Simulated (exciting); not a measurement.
Two BSE runs for the S K edge of SiS2, space group I-42d. Run A: exciting, all-electron LAPW+lo, LDA, exchange and screened direct term (singlet BSE), 3×3×3 shifted k points, 43 conduction bands, |G+q| up to 3 bohr⁻¹, full RPA screening with nempty = 77, Lorentzian half width 0.45 eV. Run B differs in one setting: k mesh, kernel cutoff, basis, band set, screening or width.

Energy from the Kohn–Sham onset, core level to the lowest empty state found on the meshes used; one zero for both, scaled to A's maximum:

```tsv
E (eV)	A	B
-6.0	0.01	0.04
-5.5	0.02	0.04
-5.0	0.02	0.05
-4.5	0.02	0.06
-4.0	0.03	0.08
-3.5	0.04	0.10
-3.0	0.05	0.13
-2.5	0.08	0.17
-2.0	0.14	0.24
-1.5	0.30	0.33
-1.0	0.81	0.42
-0.5	0.79	0.46
0.0	0.53	0.44
0.5	0.47	0.40
1.0	0.39	0.37
1.5	0.33	0.34
2.0	0.31	0.32
2.5	0.29	0.30
3.0	0.30	0.29
3.5	0.28	0.29
4.0	0.30	0.29
4.5	0.33	0.29
5.0	0.31	0.29
5.5	0.31	0.28
6.0	0.31	0.27
6.5	0.28	0.26
7.0	0.27	0.25
7.5	0.23	0.23
8.0	0.21	0.22
8.5	0.21	0.21
9.0	0.19	0.20
9.5	0.19	0.19
10.0	0.19	0.19
10.5	0.18	0.19
11.0	0.20	0.19
11.5	0.21	0.19
12.0	0.20	0.18
12.5	0.18	0.18
13.0	0.18	0.17
13.5	0.18	0.17
14.0	0.17	0.17
14.5	0.17	0.16
15.0	0.17	0.16
15.5	0.17	0.15
```

Q: Which is the likeliest?

The half width (eV) from 0.45 to 1.35. Against run A the r.m.s. difference is 31 %. The highest maximum lies at -0.5 eV (0.46), against -0.8 eV (1.00). Only the width of each line changes; the area stays. A table step wider than the lines misses their tops. Other settings could leave a like mark; this is the change that was made.

Measured cost of this study's runs, whether or not they are used above (exciting, LDA, LAPW, SiS2, 6 atoms), on shared hosts:

| run | k-mesh | empty bands | hardware | runs | wall time |
| --- | --- | --- | --- | --- | --- |
| SCF | 3×3×4 | – | 2 MPI ranks of Arm Neoverse V1 | 2 | 5.3 to 6.3 min each |
| core-level BSE | 3×3×3 | 43 | 2 MPI ranks of Arm Neoverse V1 | 1 | 33 min |
| core-level BSE, from stored matrix elements | 3×3×3 | 43 | 2 threads of Arm Neoverse V1 | 1 | 14 s |

Each time is that of one step. Some steps read the files of earlier runs, which need not all be listed here.

[Banner, clock and machine lines of the logs are left out without a mark of their own.]

[Logs are printed without paths, hosts, clocks, repeated set-up lines and the standing remarks that a program may print on its own settings, such as how far it seeks lower states.]

[Hosts, paths, dates, database ids (printed as entryN), source tags and the programs' standing remarks are cut or masked in the printed files.]
